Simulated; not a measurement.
# Cost against accuracy in the optics of CdH2O2 (model structure)

Aim: to see which settings the spectrum of CdH2O2 (model structure) depends on, and what each costs. The structure is a model built here, which may or may not match a known phase.

Method: DFT, PBE, plane-wave PAW, default files, scalar-relativistic, independent-particle optical response without local fields.

This is a report of a sequence of runs, with most program output left out.

### 1. The structure

The cell holds 5 atoms: 1 Cd, 2 O and 2 H. Cell: a = 3.442 Å, b = 3.442 Å, c = 32.406 Å, α = 90.0°, β = 90.0°, γ = 120.0°. All Zn replaced by Cd in a single layer of ZnH2O2. Vacuum lies along c. The height across the vacuum is the one that the program set for its solve, not the one typed.

### 2. Relaxation

Spectra hang on bond lengths, so the cell is first brought to its minimum.

This step: DFT, PBE, plane-wave PAW, default files, scalar-relativistic, relaxation.

Input file input.yaml:

```yaml
crystal:
  lattice:
    - [3.44229205, 0.0, 0.0]
    - [-1.72114602, 2.98111236, 0.0]
    - [0.0, 0.0, 20.0492705]
  atoms:
    - { symbol: Cd, position: [0.33333333, 0.66666667, 0.5] }
    - { symbol: O, position: [0.0, 0.0, 0.55557761] }
    - { symbol: O, position: [0.66666667, 0.33333333, 0.44442239] }
    - { symbol: H, position: [0.0, 0.0, 0.60731041] }
    - { symbol: H, position: [0.66666667, 0.33333333, 0.39268959] }
  periodic: [true, true, false]
kpoints:
  mp_grid: { grid: [9, 9, 1] }
scf:
  occupations: { method: fermi_dirac, width: 0.05 }
hamiltonian:
  xc: pbe
  pseudopotentials: { kind: paw }
output:
  forces: true
  stress: true
relax:
  f_tol: 0.02
  max_steps: 50
  cell: {}
```

The run is started by

```console
> dft run input.yaml --threads 4 --pin off --max-ram 8192MiB --backend cpu --events-out ev --progress --plain --runs-dir out
```

Run time: 9.3 s. Hardware: 4 threads of Intel Xeon Platinum 8488C (Sapphire Rapids), shared host; peak memory 0.7 GiB; 32 s of CPU time.

With the open boundary the program solves in a cell lengthened to 32.4 Å along the normal; volumes below are of that cell.

Relaxation path:

```
step  energy less that of the first step (eV)  largest force component (eV/Å)  volume (Å³)
   1                                   0.0000                          3.0428       332.55
   2                                  -0.2445                          0.9209       347.78
   3                                  -0.2613                          0.3385       356.06
   4                                  -0.2653                          0.0343       355.04
   5                                  -0.2649                          0.0309       355.82
   6                                  -0.2651                          0.0006       355.53
  7*                                  -0.2864                          0.0040       355.53
   8                                  -0.2857                          0.0009       358.26
   9                                  -0.2853                          0.0004       359.01
 10*                                  -0.2875                          0.0005       359.01
```

Relaxation steps marked * repeat the geometry before them on a plane-wave basis chosen anew for their cell, so energy and pressure can jump there.

Forces are held to the 12 operations that the run works with; a distortion that breaks them can't arise in this run.

```
cell as run  before  after  change
      a (Å)   3.442  3.577  +3.9 %
      b (Å)   3.442  3.577  +3.9 %
```

The atoms that moved most (Å, along periodic axes as changes of fractional coordinates times the final cell, across vacuum about the mean position):

```
atom     dx     dy      dz  length
  H4  0.000  0.000  -0.090   0.090
  H5  0.000  0.000   0.090   0.090
  O2  0.000  0.000  -0.021   0.021
  O3  0.000  0.000   0.021   0.021
```

Final coordinates:

```xyz
5
Lattice="3.5766 0.0000 0.0000 -1.7883 3.0975 0.0000 0.0000 0.0000 32.4060" Properties=species:S:1:pos:R:3
Cd    0.0000    2.0650   10.0246
O     0.0000    0.0000   11.1177
O     1.7883    1.0325    8.9316
H     0.0000    0.0000   12.0859
H     1.7883    1.0325    7.9634
```

The relaxation ends with a largest force component of 4.6e-4 eV/Å.

### 3. Spectrum

With the density converged, the vertical transitions are summed over the zone.

This step: DFT, PBE, plane-wave PAW, default files, scalar-relativistic, independent-particle optical response without local fields.

Input file input.yaml:

```yaml
crystal:
  lattice:
    - [3.5766422411, -3.0e-09, 0.0]
    - [-1.7883211179, 3.0974630425, 0.0]
    - [0.0, 0.0, 19.12]
  atoms:
    - { symbol: Cd, position: [0.3333333333, 0.6666666667, 0.5] }
    - { symbol: O, position: [0.0, 0.0, 0.5571676281] }
    - { symbol: O, position: [0.6666666667, 0.3333333333, 0.4428323719] }
    - { symbol: H, position: [0.0, 0.0, 0.60780676] }
    - { symbol: H, position: [0.6666666667, 0.3333333333, 0.39219324] }
kpoints:
  mp_grid: { grid: [9, 9, 1] }
scf:
  occupations: { method: fixed }
hamiltonian:
  xc: pbe
  pseudopotentials: { kind: paw }
output:
  optics:
    e_range: [0, 12]
    de: 0.05
    sigma: 0.15
    nscf_kmesh: { grid: [12, 12, 1] }
    bands: { spectra_wanted_up_to: 12 }
```

The job ended after 9.3 s (4 threads; peak memory 1.1 GiB; 34 s of CPU time).

Read-outs, printed or worked out from the files:

| Item | Value |
| --- | --- |
| static polarisability along x | 1.012 Å |
| onset (0.5 % absorbance, or the direct gap if higher) | 3.053 eV |
| strongest absorbance peak | 11.68 eV |
| peak absorbance | 6.327 % |
| least direct gap on the mesh | 2.294 eV |
| bands summed | 47 |
| spectra valid up to | 16.81 eV |
| program's estimate of the k-sum error in Im epsilon | 0.13 % |
| electrons in the f-sum | 8.416 |

The absorbance of the free sheet, E ∥ x or y has structure finer than the step of the table below, so its rows give means over 0.5 eV, whole bins alone (the curve runs from 0 to 12 eV). Peaks (eV: height): 3.70: 2.66, 7.80: 5.55, 10.45: 5.77, 11.70: 6.31.

Absorbance of the free sheet, E ∥ x or y against photon energy; means over each step:

```
photon energy (eV)  absorbance of the free sheet, E ∥ x or y (%)
               1.5                                             0
               2.0                                       0.00161
               2.5                                         0.103
               3.0                                         0.597
               3.5                                          2.38
               4.0                                          2.34
               4.5                                          1.90
               5.0                                          1.67
               5.5                                          2.30
               6.0                                          2.65
               6.5                                          2.70
               7.0                                          3.28
               7.5                                          4.25
               8.0                                          4.69
               8.5                                          4.22
               9.0                                          3.97
               9.5                                          3.60
              10.0                                          3.83
              10.5                                          5.05
              11.0                                          3.53
              11.5                                          5.58
```

### 4. Functional PBEsol

The cell stays as it is, so only the potential changes with the functional.

This step: DFT, PBEsol, plane-wave PAW, default files, scalar-relativistic, independent-particle optical response without local fields.

Edit input.yaml of step 3 so:

```diff
@@ -16,3 +16,3 @@
 hamiltonian:
-  xc: pbe
+  xc: pbesol
   pseudopotentials: { kind: paw }
```

Run time: 10 s. Hardware: 4 threads; peak memory 1.1 GiB.

Numbers from this step:

| Property | Result |
| --- | --- |
| static polarisability along x | 1.040 Å |
| onset (0.5 % absorbance, or the direct gap if higher) | 3.052 eV |
| strongest absorbance peak | 11.61 eV |
| peak absorbance | 6.596 % |
| least direct gap on the mesh | 2.273 eV |
| program's estimate of the k-sum error in Im epsilon | 0.15 % |
| electrons in the f-sum | 8.537 |

The absorbance of the free sheet has structure finer than the step of the table below, so its rows give means over 0.25 eV, whole bins alone (the curve runs from 0 to 12 eV). Peaks (eV: height): base run 3.700: 2.66, 7.800: 5.55, 10.450: 5.77, 11.700: 6.31; functional PBEsol 3.750: 2.75, 7.800: 5.86, 10.400: 5.68, 11.600: 6.59.

The runs together. Absorbance of the free sheet against photon energy; means over each step:

```
photon energy (eV)  base run (%)  functional PBEsol (%)
              2.00        2.9e-4                 4.7e-4
              2.25        0.0184                 0.0227
              2.50         0.103                  0.111
              2.75         0.200                  0.208
              3.00         0.436                  0.443
              3.25          1.66                   1.69
              3.50          2.43                   2.40
              3.75          2.60                   2.70
              4.00          2.34                   2.51
              4.25          2.09                   2.25
              4.50          1.89                   2.04
              4.75          1.74                   1.89
              5.00          1.64                   1.79
              5.25          1.83                   2.00
              5.50          2.39                   2.54
              5.75          2.43                   2.56
              6.00          2.59                   2.66
              6.25          2.99                   3.14
              6.50          2.64                   2.82
              6.75          2.71                   3.01
              7.00          3.36                   3.50
              7.25          3.60                   3.70
              7.50          4.14                   4.32
              7.75          5.27                   5.56
              8.00          4.65                   4.61
              8.25          4.02                   3.87
              8.50          4.28                   4.20
              8.75          4.25                   4.12
              9.00          3.99                   3.92
              9.25          3.60                   3.59
              9.50          3.55                   3.54
              9.75          3.75                   3.77
             10.00          3.72                   4.01
             10.25          4.58                   4.94
             10.50          5.47                   5.33
             10.75          3.77                   3.80
             11.00          3.32                   3.66
             11.25          4.51                   4.73
             11.50          5.59                   6.09
             11.75          6.01                   6.01
```

The static polarisability goes from 1.01 to 1.04 Å, the least direct gap goes from 2.29 to 2.27 eV and the onset stays at 3.05 eV, at about the same cost.

### 5. Functional LDA

Against step 3, at the same geometry, the functional changes.

This step: DFT, LDA, plane-wave PAW, default files, scalar-relativistic, independent-particle optical response without local fields.

Edit input.yaml of step 4 so:

```diff
@@ -16,3 +16,3 @@
 hamiltonian:
-  xc: pbesol
+  xc: lda
   pseudopotentials: { kind: paw }
```

Total energies of two functionals don't compare.

It took 9.9 s on 4 threads; peak memory 1.1 GiB.

This step gave:

* static polarisability along x: 1.079 Å
* onset (0.5 % absorbance, or the direct gap if higher): 2.982 eV
* strongest absorbance peak: 11.58 eV
* peak absorbance: 6.665 %
* least direct gap on the mesh: 2.197 eV
* spectra valid up to: 16.93 eV
* program's estimate of the k-sum error in Im epsilon: 0.13 %
* electrons in the f-sum: 8.636

The absorbance of the free sheet has structure finer than the step of the table below, so its rows give means over 0.5 eV, whole bins alone (the curve runs from 0 to 12 eV). Peaks (eV: height): base run 3.70: 2.66, 7.80: 5.55, 10.45: 5.77, 11.70: 6.31; functional LDA 3.75: 2.90, 7.70: 6.14, 10.45: 5.67, 11.60: 6.66.

The runs together. Absorbance of the free sheet against photon energy; means over each step:

```
photon energy (eV)  base run (%)  functional LDA (%)
               1.5             0                   0
               2.0       0.00161             0.00646
               2.5         0.103               0.140
               3.0         0.597               0.847
               3.5          2.38                2.52
               4.0          2.34                2.65
               4.5          1.90                2.18
               5.0          1.67                1.91
               5.5          2.30                2.34
               6.0          2.65                2.94
               6.5          2.70                2.93
               7.0          3.28                3.58
               7.5          4.25                5.03
               8.0          4.69                4.35
               8.5          4.22                4.08
               9.0          3.97                3.88
               9.5          3.60                3.76
              10.0          3.83                4.27
              10.5          5.05                5.13
              11.0          3.53                4.21
              11.5          5.58                5.88
```

The static polarisability goes from 1.01 to 1.08 Å, the least direct gap goes from 2.29 to 2.20 eV and the onset goes from 3.05 to 2.98 eV, at about the same cost.

### 6. Another setting tried

In this try the input is made faulty on purpose, to show what that does.

This step: DFT, PBE, plane-wave PAW, default files, scalar-relativistic, independent-particle optical response without local fields.

Edit input.yaml of step 5 so:

```diff
@@ -15,4 +15,5 @@
   occupations: { method: fixed }
+  max_iter: 60
 hamiltonian:
-  xc: lda
+  xc: pbe
   pseudopotentials: { kind: paw }
@@ -25 +26,2 @@
     bands: { spectra_wanted_up_to: 12 }
+    intersmear: 2000
```

It took 0.03 s on 4 threads; peak memory 0.028 GiB.

The run ended with an error.

The program's message: “Error: YAML parse error: error: line 27 column 5: unknown field `intersmear`, expected one of e_range, de, sigma, scheme, scissors, drude_damping, nscf_kmesh, kdotp_interpolation, bands, direct_gap_fl …”

The change that led to it: output.optics.intersmear = 2000.

The cure is to go back to the base run's input.

### 7. Sum at the mesh points, 12×12×1

Without k·p interpolation the sum runs over the mesh points alone, as most programs do it; it is cheaper and noisier.

Edit input.yaml of step 6 so:

```diff
@@ -15,3 +15,2 @@
   occupations: { method: fixed }
-  max_iter: 60
 hamiltonian:
@@ -25,3 +24,3 @@
     nscf_kmesh: { grid: [12, 12, 1] }
+    kdotp_interpolation: "off"
     bands: { spectra_wanted_up_to: 12 }
-    intersmear: 2000
```

Elapsed: 5.6 s, on 4 threads; peak memory 0.6 GiB.

Numbers from this step:

| Quantity | Value |
| --- | --- |
| static polarisability along x | 1.012 Å |
| least direct gap on the mesh | 2.294 eV |
| spectra valid up to | 16.84 eV |
| electrons in the f-sum | 8.412 |

The sum runs over mesh points 0.17 Å⁻¹ apart with no interpolation, so peaks are partly noise of the mesh and static values carry its error.

[end of part 1 of 2]

[Logs are printed without paths, hosts, clocks, repeated set-up lines and the standing remarks that a program may print on its own settings, such as how far it seeks lower states.]

[Hosts, paths, dates, database ids (printed as entryN), source tags and the programs' standing remarks are cut or masked in the printed files.]
